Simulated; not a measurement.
**Ga_Al in Al2O3 (R-3c), charge −1**

One charge state (−1) of a substitutional impurity in Al2O3 (R-3c), run in a cell of 80 host atoms with 1 Al taken out and 1 Ga put in.

Method: plane-wave PAW DFT, PBEsol; relaxation and single points of a defect supercell at fixed charge in a uniform background.

### Step 1. Set-up

The cell holds 80 atoms: 31 Al, 1 Ga and 48 O. Cell: a = 10.278 Å, b = 10.278 Å, c = 10.278 Å, α = 55.3°, β = 55.3°, γ = 55.3°. It derives from Al2O3 (space group R-3c). Nearest the centre at fractional (0.426, 0.426, 0.426): Ga2 at 0.00 Å, O49 at 1.86 Å, O20 at 1.86 Å, O26 at 1.86 Å, O47 at 1.97 Å, O25 at 1.97 Å, O18 at 1.97 Å, Al1 at 2.66 Å. The cell carries charge −1.

Known beforehand: the electronic dielectric constant, (3.29, 3.29, 3.26), and the static one, (9.66, 9.66, 11.75), from a response run on this crystal (DFPT, PBEsol) at that run's own cell.

The cell's shortest repeat is 9.5 Å.

Spin is on, and the cell's moment is fixed at 1 μB.

### Step 2. Relaxing the atoms, PBEsol

Random displacements of about 0.05 Å break the site symmetry at the start, so that the relaxation can reach a distorted minimum if there is one. Forces are taken at one point at (¼, ¼, ¼). The cell holds 1 electron more than the neutral one, with a uniform background that keeps it neutral on the whole. The electron count is odd, so at least one spin is unpaired; this run locks the moment at 1 μB.

The input, qm1_M1.relax/input.yaml:

```yaml
crystal:
  lattice:
    - [4.77330533, 2.75586912, 8.67524507]
    - [-4.77330533, 2.75586912, 8.67524507]
    - [0.0, -5.51173823, 8.67524507]
  atoms:
    - { symbol: Al, position: [0.3239766, 0.3239766, 0.3239766] }
    - { symbol: Ga, position: [0.4260234, 0.4260234, 0.4260234] }
    - { symbol: Al, position: [0.0739766, 0.0739766, 0.0739766] }
    - { symbol: Al, position: [0.1760234, 0.1760234, 0.1760234] }
    - { symbol: O, position: [0.22208415, 0.02791585, 0.375] }
    - { symbol: O, position: [0.47208415, 0.125, 0.27791585] }
    - { symbol: O, position: [0.02791585, 0.375, 0.22208415] }
    - { symbol: O, position: [0.375, 0.22208415, 0.02791585] }
    - { symbol: O, position: [0.125, 0.27791585, 0.47208415] }
    - { symbol: O, position: [0.27791585, 0.47208415, 0.125] }
    - { symbol: Al, position: [0.3239766, 0.3239766, 0.8239766] }
    - { symbol: Al, position: [0.4260234, 0.4260234, 0.9260234] }
    - { symbol: Al, position: [0.0739766, 0.0739766, 0.5739766] }
    - { symbol: Al, position: [0.1760234, 0.1760234, 0.6760234] }
    - { symbol: O, position: [0.22208415, 0.02791585, 0.875] }
    - { symbol: O, position: [0.47208415, 0.125, 0.77791585] }
    - { symbol: O, position: [0.02791585, 0.375, 0.72208415] }
    - { symbol: O, position: [0.375, 0.22208415, 0.52791585] }
    - { symbol: O, position: [0.125, 0.27791585, 0.97208415] }
    - { symbol: O, position: [0.27791585, 0.47208415, 0.625] }
    - { symbol: Al, position: [0.3239766, 0.8239766, 0.3239766] }
    - { symbol: Al, position: [0.4260234, 0.9260234, 0.4260234] }
    - { symbol: Al, position: [0.0739766, 0.5739766, 0.0739766] }
    - { symbol: Al, position: [0.1760234, 0.6760234, 0.1760234] }
    - { symbol: O, position: [0.22208415, 0.52791585, 0.375] }
    - { symbol: O, position: [0.47208415, 0.625, 0.27791585] }
    - { symbol: O, position: [0.02791585, 0.875, 0.22208415] }
    - { symbol: O, position: [0.375, 0.72208415, 0.02791585] }
    - { symbol: O, position: [0.125, 0.77791585, 0.47208415] }
    - { symbol: O, position: [0.27791585, 0.97208415, 0.125] }
    - { symbol: Al, position: [0.3239766, 0.8239766, 0.8239766] }
    - { symbol: Al, position: [0.4260234, 0.9260234, 0.9260234] }
    - { symbol: Al, position: [0.0739766, 0.5739766, 0.5739766] }
    - { symbol: Al, position: [0.1760234, 0.6760234, 0.6760234] }
    - { symbol: O, position: [0.22208415, 0.52791585, 0.875] }
    - { symbol: O, position: [0.47208415, 0.625, 0.77791585] }
    - { symbol: O, position: [0.02791585, 0.875, 0.72208415] }
    - { symbol: O, position: [0.375, 0.72208415, 0.52791585] }
    - { symbol: O, position: [0.125, 0.77791585, 0.97208415] }
    - { symbol: O, position: [0.27791585, 0.97208415, 0.625] }
    - { symbol: Al, position: [0.8239766, 0.3239766, 0.3239766] }
    - { symbol: Al, position: [0.9260234, 0.4260234, 0.4260234] }
    - { symbol: Al, position: [0.5739766, 0.0739766, 0.0739766] }
    - { symbol: Al, position: [0.6760234, 0.1760234, 0.1760234] }
    - { symbol: O, position: [0.72208415, 0.02791585, 0.375] }
    - { symbol: O, position: [0.97208415, 0.125, 0.27791585] }
    - { symbol: O, position: [0.52791585, 0.375, 0.22208415] }
    - { symbol: O, position: [0.875, 0.22208415, 0.02791585] }
    - { symbol: O, position: [0.625, 0.27791585, 0.47208415] }
    - { symbol: O, position: [0.77791585, 0.47208415, 0.125] }
    - { symbol: Al, position: [0.8239766, 0.3239766, 0.8239766] }
    - { symbol: Al, position: [0.9260234, 0.4260234, 0.9260234] }
    - { symbol: Al, position: [0.5739766, 0.0739766, 0.5739766] }
    - { symbol: Al, position: [0.6760234, 0.1760234, 0.6760234] }
    - { symbol: O, position: [0.72208415, 0.02791585, 0.875] }
    - { symbol: O, position: [0.97208415, 0.125, 0.77791585] }
    - { symbol: O, position: [0.52791585, 0.375, 0.72208415] }
    - { symbol: O, position: [0.875, 0.22208415, 0.52791585] }
    - { symbol: O, position: [0.625, 0.27791585, 0.97208415] }
    - { symbol: O, position: [0.77791585, 0.47208415, 0.625] }
    - { symbol: Al, position: [0.8239766, 0.8239766, 0.3239766] }
    - { symbol: Al, position: [0.9260234, 0.9260234, 0.4260234] }
    - { symbol: Al, position: [0.5739766, 0.5739766, 0.0739766] }
    - { symbol: Al, position: [0.6760234, 0.6760234, 0.1760234] }
    - { symbol: O, position: [0.72208415, 0.52791585, 0.375] }
    - { symbol: O, position: [0.97208415, 0.625, 0.27791585] }
    - { symbol: O, position: [0.52791585, 0.875, 0.22208415] }
    - { symbol: O, position: [0.875, 0.72208415, 0.02791585] }
    - { symbol: O, position: [0.625, 0.77791585, 0.47208415] }
    - { symbol: O, position: [0.77791585, 0.97208415, 0.125] }
    - { symbol: Al, position: [0.8239766, 0.8239766, 0.8239766] }
    - { symbol: Al, position: [0.9260234, 0.9260234, 0.9260234] }
    - { symbol: Al, position: [0.5739766, 0.5739766, 0.5739766] }
    - { symbol: Al, position: [0.6760234, 0.6760234, 0.6760234] }
    - { symbol: O, position: [0.72208415, 0.52791585, 0.875] }
    - { symbol: O, position: [0.97208415, 0.625, 0.77791585] }
    - { symbol: O, position: [0.52791585, 0.875, 0.72208415] }
    - { symbol: O, position: [0.875, 0.72208415, 0.52791585] }
    - { symbol: O, position: [0.625, 0.77791585, 0.97208415] }
    - { symbol: O, position: [0.77791585, 0.97208415, 0.625] }
  host:
    repeats: [2, 2, 2]
    atoms:
      - { symbol: Al, position: [0.6479532, 0.6479532, 0.6479532] }
      - { symbol: Al, position: [0.8520468, 0.8520468, 0.8520468] }
      # ... 8 more atoms of the perfect host
total_charge: -1
basis:
  ecutwfc: 420
  xc_grid: 2
hamiltonian:
  xc: pbesol
  pseudopotentials: { kind: paw, paw: { folder: soft_1 }, xc_functional: pbe }
kpoints:
  mp_grid: { grid: [1, 1, 1], shift: [0.25, 0.25, 0.25] }
magnetization:
  spin_polarized: true
  initial_magnetization: 1
  spin_locking: { lock_magnetization: hard }
scf:
  occupations: { method: fixed }
  max_iter: 60
output:
  forces: true
  charged_corrections:
    epsilon: [3.29, 3.29, 3.26]
    static_epsilon: [9.66, 9.66, 11.75]
    defect_position: [0.426023, 0.426023, 0.426023]
relax:
  f_tol: 0.02
  max_steps: 80
  random_displacement: { amplitude: 0.05, seed: 9921 }
checkpoint:
  write: "../qm1_M1.relax.run"
  compress: false
  write_wavefunctions: true
  write_every: 100000
```

The run is started by

```sh
> dft run input.yaml --threads 4 --pin off --max-ram 7536MiB --backend cpu --events-out ev --progress --plain --runs-dir out
```

Numbers of over 12 decimals in the logs are rounded to 6 here.

Output:

```text
[... repeated set-up lines and file paths are left out, and long positions are rounded to six places ...]
Engine: dft, x86_64-unknown-linux-gnu
Pseudopotentials: kind: paw
Pseudopotential: Al, paw, valence charge 3, recommended cutoff 420 eV (normal), soft_1/Al.paw
Pseudopotential: Ga, paw, valence charge 13, recommended cutoff 420 eV (normal), soft_1/Ga.paw
Pseudopotential: O, paw, valence charge 6, recommended cutoff 420 eV (normal), soft_1/O.paw
Functional definition: PBEsol
  exchange = pbesol_x
  correlation = pbesol_c
Crystal: 80 atoms, lattice volume = 684.717 Å³
Basis set: ecut = 420 eV, 13355 PW (Γ), exchange–correlation on 144×144×144 points (8 copies of the dense FFT grid, shifted against one another)
Bands: 278, of which v1, the nominal top of the filled ones, is band 198 counted from 1 (197 counted from 0)
Symmetry: 1 space group operations
k-points: 1
Non-local potential: Al, projectors of the file, l = 0: 2, l = 1: 2, l = 2: 1
Non-local potential: Ga, projectors of the file, l = 0: 2, l = 1: 2, l = 2: 3, l = 3: 1
Non-local potential: O, projectors of the file, l = 0: 2, l = 1: 2, l = 2: 1
PAW form: soft (Blöchl's): semilocal exchange-correlation on the pseudo side does not see the compensation charge
PAW frozen core: Al, regenerated for the run's functional, and the local potential with it (the file was generated under x = pbe(κ = 0.804, μ = 0.219515), c = pbe(β = 0.066725))
PAW frozen core: Ga, regenerated for the run's functional, and the local potential with it (the file was generated under x = pbe(κ = 0.804, μ = 0.219515), c = pbe(β = 0.066725))
PAW frozen core: O, regenerated for the run's functional, and the local potential with it (the file was generated under x = pbe(κ = 0.804, μ = 0.219515), c = pbe(β = 0.066725))
PAW one-centre angular grid: Al, 110 points (default); XC on 64 Gauss nodes
PAW one-centre angular grid: Ga, 590 points (default); XC on 64 Gauss nodes
PAW one-centre angular grid: O, 110 points (default); XC on 64 Gauss nodes
Initial density: superposition of atomic densities (chi_scale 0.1, normalization cell, long waves kept (reshape's long-wave potential 0.39 eV rms))
Starting moments: Σ|m| = 1 μB on 80 of 80 sites
Initial wavefunctions: pseudopotential atomic-orbital guess
Functional: x = pbesol(κ = 0.804, μ = 0.123457), c = pbesol(β = 0.046)
SCF iter   1: F=—  HF=-47055.690793 eV  |F-HF|=—  |Δ(HF+E_count)|=         —  Δρ=5.77e-2 (↑5.69e-2 ↓5.77e-2)  dr2=8.69e1  dr2_m=3.06e-2  M=1.000 μB ∫|m|=1.032 μB  β_m=0.30  ethr=3.10e-3  ⟨swp⟩=5.0  Hψ=1670  notcnv=0  defer=156
preconditioner: auto → Resta (q_TF=auto, 2.489 Å⁻¹)  ε∞=3.3  [insulator: Δε(μ)=1.253 eV  Ē_g=18.567 eV  n_scr=174 (ndim 8)  ℏωp=28.2 eV  f_vac=0.000  ε∞_Penn≈3.3]
spin=Collinear: Resta preconditioning applied to the charge; magnetization (m = ρ↑ − ρ↓) channel mixes plain (no charge-response kernel on spin).
SCF iter   2: F=—  HF=-47037.397585 eV  |F-HF|=—  |Δ(HF+E_count)|=    1.83e1  Δρ=2.96e-2 (↑2.89e-2 ↓2.96e-2)  dr2=2.31e1  dr2_m=2.03e-3  M=1.000 μB ∫|m|=1.017 μB  β_m=0.44  ethr=3.10e-3  ⟨swp⟩=3.0  Hψ=969  notcnv=0  defer=157
SCF iter   3: F=—  HF=-47030.976929 eV  |F-HF|=—  |Δ(HF+E_count)|=    6.42e0  Δρ=1.20e-2 (↑1.17e-2 ↓1.20e-2)  dr2=2.13e0  dr2_m=5.57e-4  M=1.000 μB ∫|m|=1.020 μB  β_m=0.67  ethr=3.10e-3  ⟨swp⟩=3.5  Hψ=1098  notcnv=0  defer=156
SCF iter   4: F=—  HF=-47030.491663 eV  |F-HF|=—  |Δ(HF+E_count)|=   4.85e-1  Δρ=1.62e-3 (↑1.55e-3 ↓1.62e-3)  dr2=4.07e-2  dr2_m=4.06e-4  M=1.000 μB ∫|m|=1.025 μB  β_m=0.71  ethr=5.38e-4  ⟨swp⟩=3.0  Hψ=801  notcnv=0  defer=157
SCF iter   5: F=—  HF=-47030.494613 eV  |F-HF|=—  |Δ(HF+E_count)|=   2.95e-3  Δρ=5.19e-4 (↑4.86e-4 ↓5.19e-4)  dr2=4.00e-3  dr2_m=3.27e-5  M=1.000 μB ∫|m|=1.026 μB  β_m=0.71  ethr=1.03e-5  ⟨swp⟩=4.0  Hψ=783  notcnv=0  defer=157
SCF iter   6: F=—  HF=-47030.494859 eV  |F-HF|=—  |Δ(HF+E_count)|=   2.46e-4  Δρ=1.91e-4 (↑1.81e-4 ↓1.91e-4)  dr2=6.03e-4  dr2_m=1.06e-6  M=1.000 μB ∫|m|=1.026 μB  β_m=0.69  ethr=1.01e-6  ⟨swp⟩=2.0  Hψ=915  notcnv=0  defer=157
SCF iter   7: F=—  HF=-47030.494827 eV  |F-HF|=—  |Δ(HF+E_count)|=   3.19e-5  Δρ=5.44e-5 (↑4.96e-5 ↓5.44e-5)  dr2=6.21e-5  dr2_m=3.32e-7  M=1.000 μB ∫|m|=1.026 μB  β_m=0.73  ethr=1.53e-7  ⟨swp⟩=2.0  Hψ=797  notcnv=0  defer=157
SCF iter   8: F=—  HF=-47030.494853 eV  |F-HF|=—  |Δ(HF+E_count)|=   2.59e-5  Δρ=2.71e-5 (↑2.71e-5 ↓2.63e-5)  dr2=1.71e-5  dr2_m=5.58e-8  M=1.000 μB ∫|m|=1.026 μB  β_m=0.73  ethr=2.53e-9  ⟨swp⟩=4.0  Hψ=1653  notcnv=0
SCF iter   9: F=-47030.494858 eV  HF=-47030.494858 eV  |F-HF|=4.40e-7  |Δ(HF+E_count)|=   4.26e-6  Δρ=7.64e-6 (↑7.64e-6 ↓7.32e-6)  dr2=1.55e-6  dr2_m=3.17e-9  M=1.000 μB ∫|m|=1.026 μB  ethr=2.53e-9  ⟨swp⟩=3.0  Hψ=1266  notcnv=0
SCF 1 converged in 9 iterations: F = -47030.494858 eV  dr2 = 1.55e-6
  greatest PAW one-centre occupation: 0.999 electrons in one spin orbital (limit 2), on the Ga atom at site 1 (counted from 0), in its partial waves of l = 2
relax step   1: F+E_penalty+E_count = -47030.49485809 eV  Δ(F+E_penalty+E_count) = +0.000e0 eV  max|allowed force component| = 1.831e0 eV/Å  Δτ_max = 0.0000 Å  (9 SCF iters, dr2 threshold 1.00e-5 eV, accepted)
[... the SCF cycles and remarks between the steps are left out from here to the last step ...]
relax step   2: F+E_penalty+E_count = -47031.81762332 eV  Δ(F+E_penalty+E_count) = -1.323e0 eV  max|allowed force component| = 1.159e0 eV/Å  Δτ_max = 0.0659 Å  (5 SCF iters, dr2 threshold 1.00e-4 eV, accepted)
relax step   3: F+E_penalty+E_count = -47032.73063167 eV  Δ(F+E_penalty+E_count) = -9.130e-1 eV  max|allowed force component| = 3.798e-1 eV/Å  Δτ_max = 0.0908 Å  (6 SCF iters, dr2 threshold 8.39e-5 eV, accepted)
relax step   4: F+E_penalty+E_count = -47032.80424332 eV  Δ(F+E_penalty+E_count) = -7.361e-2 eV  max|allowed force component| = 2.062e-1 eV/Å  Δτ_max = 0.0637 Å  (7 SCF iters, dr2 threshold 1.55e-5 eV, accepted)
relax step   5: F+E_penalty+E_count = -47032.84776943 eV  Δ(F+E_penalty+E_count) = -4.353e-2 eV  max|allowed force component| = 1.465e-1 eV/Å  Δτ_max = 0.0867 Å  (8 SCF iters, dr2 threshold 4.57e-6 eV, accepted)
relax step   6: F+E_penalty+E_count = -47032.85194746 eV  Δ(F+E_penalty+E_count) = -4.178e-3 eV  max|allowed force component| = 5.686e-2 eV/Å  Δτ_max = 0.0227 Å  (6 SCF iters, dr2 threshold 6.33e-6 eV, accepted)
relax step   7: F+E_penalty+E_count = -47032.85371690 eV  Δ(F+E_penalty+E_count) = -1.769e-3 eV  max|allowed force component| = 1.243e-2 eV/Å  Δτ_max = 0.0126 Å  (7 SCF iters, dr2 threshold 4.87e-7 eV, accepted)
iter 1 solved again at ethr=1.75e-12 eV; its pass at ethr=3.10e-3 eV (dr2=6.90e-9 eV) is discarded
SCF iter   1: F=—  HF=-47032.853717 eV  |F-HF|=—  |Δ(HF+E_count)|=         —  Δρ=5.31e-7 (↑4.95e-7 ↓5.31e-7)  dr2=7.01e-9  dr2_m=1.42e-10  M=1.000 μB ∫|m|=1.130 μB  β_m=0.30  ethr=1.75e-12  ⟨swp⟩=2.0  Hψ=1605  notcnv=0  defer=148
SCF iter   2: F=-47032.853717 eV  HF=-47032.853717 eV  |F-HF|=6.11e-10  |Δ(HF+E_count)|=  3.49e-10  Δρ=3.65e-7 (↑3.47e-7 ↓3.65e-7)  dr2=3.80e-9  dr2_m=8.17e-11  M=1.000 μB ∫|m|=1.130 μB  ethr=1.75e-12  ⟨swp⟩=2.0  Hψ=863  notcnv=0
SCF 8 converged in 2 iterations: F = -47032.853717 eV  dr2 = 3.80e-9
relax step   8: F+E_penalty+E_count = -47032.85371690 eV  Δ(F+E_penalty+E_count) = -8.295e-10 eV  max|allowed force component| = 1.243e-2 eV/Å  Δτ_max = 0.0000 Å  (2 SCF iters, accepted)
NSCF: frozen V_eff on 1 k-points
the band table was solved once a step of the walk had ended and its energy, with any forces and stress, was formed, with the checks that follow a solve (2779 applications of the Hamiltonian). They found nothing against the state; [...]
SCF converged after 2 iterations
Magnetization: 1.0000 μB (198.0000 up, 197.0000 down)
Absolute magnetization: 1.0443 μB (∫|ρ↑−ρ↓|, with the PAW one-centre terms)
Spin contamination: 0.0006 ħ² per cell (⟨S²⟩ above its minimum at these occupations)
Per-site moments (μB) at R_I (Å): [(2.6877005359793227e-5, 0.781782), (0.142216, 0.812269), (0.00165904, 0.766996), [... 77 left out ...]
Free energy (F): -47032.853717 eV
Harris-Foulkes:  -47032.853717 eV  (|F-HF|=6.11e-10)
Internal energy: -47032.853717 eV  (E = F + TS)
E sigma→0 (E₀):  -47032.853717 eV
Fermi energy:    13.092206 (↑ 13.092206, ↓ 7.714536) eV
--- Per-component energies (eV) ---
  E_band       = 464.963901
  E_kinetic    = 9205.818409
  E_local      = -17306.711929  (includes V_loc(G=0)·N_el)
  E_nonlocal   = 2731.175451
  E_hartree    = 6961.622965
  E_xc         = -4717.814108
  E_vxc        = -5457.005319  (∫ρ·V_xc dr)
  E_paw        = -23677.002240  (= ΣΔE_a)
  E_vpaw       = -2631.594852  (= ΣTr[D̂ρ^β])
  E_aug_tail   = 0.037895  (compensation charges beyond the density's cutoff)
  E_ewald      = -20233.130271
  E_core_change = 3.150110  (= ΣΔE_core)
  E_smearing   = -0.000000  (= −TS)
  E_closure    = -0.000000  (closes the sum)
  E_deformation_potential = -18.635706  (in the stress; not in F)
  Σ components = -47032.853717   (vs F -47032.853717, Δ=0.00e0)
--- Forces (eV/Å), atoms counted from 1 ---
  atom   1  Al     0.00104873     0.00039198     0.01226782
  atom   2  Ga    -0.00143349     0.00055319    -0.01128839
  [... 15 atoms left out ...]
  atom  18  O     -0.00685179    -0.00358088     0.00432664
  [... 1 atom left out ...]
  atom  20  O      0.00599670    -0.00874984     0.00459630
  [... 4 atoms left out ...]
  atom  25  O      0.00023666     0.00850762     0.00314570
  atom  26  O     -0.01195677    -0.00121756     0.00586182
  [... 20 atoms left out ...]
  atom  47  O      0.00571742    -0.00523445     0.00419223
  [... 1 atom left out ...]
  atom  49  O      0.00603274     0.00880548     0.00626463
  [... 3 atoms left out ...]
  atom  53  Al    -0.01005103     0.00532220    -0.01132314
  [... 9 atoms left out ...]
  atom  63  Al     0.00207751    -0.01054426    -0.01053499
  [... 17 atoms left out ...]
  max |Σ_I F_I| component: 7.57e-6 eV/Å
--- Charged-cell corrections in eV (Makov–Payne, q = -1.000 e, ε = [9.660, 9.660, 11.750]) ---
  F (periodic)     = -47032.853717  (uncorrected; the corrections below are reported, never added to it)
  E_corr1          = +0.228800  (monopole, q²α_M/2ε̄L, of the cell on which ε is isotropic)
  F Makov-Payne    = -47032.624917  (F + E_corr1; no measured alignment; for a localised charge, not one spread in a band: unchecked)
  no potential alignment in this run, which stands beside a crystal: run the host's input off dft write-host-input, and read the two finished runs by dft place-levels (neither reads a slab, a wire or a sheet, whose cell leaves a vacuum)
--- Band table (eV) ---
  k-point 0 ↑: bands = ["-11.4960", "-10.9739", "-10.5436", "-10.5307", [... 270 left out ...] "20.6908", "20.6947", "20.7288", "20.8038"]
  k-point 0 ↓: bands = ["-11.4838", "-10.9617", "-10.5257", "-10.5235", [... 270 left out ...] "20.7104", "20.7145", "20.7469", "20.8220"]
--- Relaxed structure (8 steps of the walk, 8 accepted, 0 SCFs on fresh bases) ---
  F+E_penalty+E_count = -47032.85371690 eV   max|allowed force component| = 1.243e-2 eV/Å
  atoms:
    - { symbol: Al, position: [0.326896, 0.327144, 0.326655] }
    - { symbol: Ga, position: [0.434134, 0.434331, 0.433882] }
    [... 15 atoms left out ...]
    - { symbol: O, position: [0.375889, 0.209691, 0.530008] }
    [... 1 atom left out ...]
    - { symbol: O, position: [0.258012, 0.474298, 0.645835] }
    [... 4 atoms left out ...]
    - { symbol: O, position: [0.209460, 0.530491, 0.375633] }
    - { symbol: O, position: [0.474081, 0.646299, 0.257771] }
    [... 20 atoms left out ...]
    - { symbol: O, position: [0.530260, 0.376118, 0.209204] }
    [... 1 atom left out ...]
    - { symbol: O, position: [0.646075, 0.258247, 0.473814] }
    [... 3 atoms left out ...]
    - { symbol: Al, position: [0.573915, 0.073650, 0.572763] }
    [... 9 atoms left out ...]
    - { symbol: Al, position: [0.572997, 0.574144, 0.073196] }
    [... 17 atoms left out ...]
```

It took 1.8 min on 4 threads of Intel Xeon Platinum 8175M at 2.50GHz (Skylake/Cascade Lake), shared host; peak memory 2.4 GiB.

Relaxation path:

```
step  energy less that of the first step (eV)  largest force component (eV/Å)
   1                                   0.0000                          1.8314
   2                                  -1.3228                          1.1588
   3                                  -2.2358                          0.3798
   4                                  -2.3094                          0.2062
   5                                  -2.3529                          0.1465
   6                                  -2.3571                          0.0569
   7                                  -2.3589                          0.0124
   8                                  -2.3589                          0.0124
```

The atoms that moved most (Å, from the sites as typed, ahead of the random displacement, the mean shift of all atoms taken out):

```
atom      dx      dy      dz  length
 Ga2   0.000   0.000   0.212   0.212
 O20  -0.104  -0.166   0.029   0.198
 O49   0.196  -0.008   0.029   0.198
 O26  -0.091   0.173   0.029   0.198
 O47   0.007   0.079  -0.080   0.112
 O25  -0.071  -0.033  -0.080   0.112
 O18   0.065  -0.045  -0.080   0.112
 Al1   0.000   0.000   0.078   0.078
```

The largest force component ends at 0.0124 eV/Å, within the tolerance of 0.02 eV/Å. The energy fell by 2.36 eV, counted from the randomly displaced start.

Neighbours of Ga2 at the end:

```
atom  distance (Å)
 O49         1.969
 O20         1.969
 O26         1.969
 O18         2.229
 O47         2.230
 O25         2.230
 Al1         2.790
Al53         2.846
Al63         2.846
Al33         2.846
```

(Continued in part 2 of 2.)

[Logs are printed without paths, hosts, clocks, repeated set-up lines and the standing remarks that a program may print on its own settings, such as how far it seeks lower states.]

[Hosts, paths, dates, database ids (printed as entryN), source tags and the programs' standing remarks are cut or masked in the printed files.]

[A defect's name tells the site on which it was built; relaxed atoms can leave that site.]

[For some hosts the program warned that the k-mesh of the response run may be too coarse for force constants and the static dielectric constant; such warnings are not shown here.]
